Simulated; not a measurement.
## AlP (F-43m): ε0 along the axis against strain, fitted and tested on a withheld row

The database entry behind the starting cell differs from later determinations by our own check (0.1 to 0.3 % short, probably kX units), so it need not match the best structure at ambient conditions.

System: AlP (F-43m), 1 Al and 1 P in the cell. From the study “AlP (F-43m): modes against uniaxial strain along [001]”.

Method: DFT PBE, scalar-relativistic, plane waves, PAW; PAW set soft_1. Settings shared by all rows: cutoff 420 eV. Only the zone centre was solved, so an instability at another wavevector cannot show here.

Stress is positive in compression; energies are extrapolated to zero smearing, and E0 is that at rest; the edges not held and the atoms are relaxed in each cell.

Results; the value marked ? is withheld:

| strain (%) | ε0 along the axis |
| --- | --- |
| -4 | 10.004 |
| -3 | ? |
| -2 | 10.164 |
| -1 | 10.266 |
| 0 | 10.383 |
| 1 | 10.516 |
| 2 | 10.666 |
| 3 | 10.831 |
| 4 | 11.012 |

Choose a law, fit it, and give the withheld ε0 along the axis (strain = -3 %).

**Law.** No simple law fixes how ε0 follows the strain; it is smooth while the state stays the same, so a cubic is fitted. In symbols, ε0 = c0 + c1 x + c2 x² + c3 x³, x in %.

**Fit.** Least squares on 8 rows gives c0 = 10.3834, c1 = 0.12528, c2 = 0.0077992 and c3 = 4.5853e-5.

| strain (%) | computed | fit | computed − fit |
| --- | --- | --- | --- |
| -4 | 10.004 | 10.0041 | -0.0001 |
| -2 | 10.164 | 10.1637 | 0.0003 |
| -1 | 10.266 | 10.2659 | 0.0001 |
| 0 | 10.383 | 10.3834 | -0.0004 |
| 1 | 10.516 | 10.5165 | -0.0005 |
| 2 | 10.666 | 10.6655 | 0.0005 |
| 3 | 10.831 | 10.8307 | 0.0003 |
| 4 | 11.012 | 11.0122 | -0.0002 |

At zero strain ε0 changes by 1.21 % for each percent of strain.

**Prediction.** At strain = -3 % the law predicts 10.0765. The computed value is 10.077, within one unit of its last digit of the prediction. The row lies between fitted rows, so this is an interpolation. The miss is of the size of the rounding of the printed values.

Wall times in the study that this comes from, which may hold more runs than are used here (PBE, AlP, 2 atoms, cutoff 420 eV), all on 4 threads of Arm Neoverse V2, shared host:

| run | k-mesh | runs | wall time |
| --- | --- | --- | --- |
| cell relaxation | 8×8×8 | 1 | 1.5 s |
| cell relaxation | 12×12×12 | 9 | 1.5 to 5.5 s each |
| DFPT phonons | 12×12×12 | 9 | 14 to 46 s each |

[Hosts, paths, dates, database ids (printed as entryN), source tags and the programs' standing remarks are cut or masked in the printed files.]
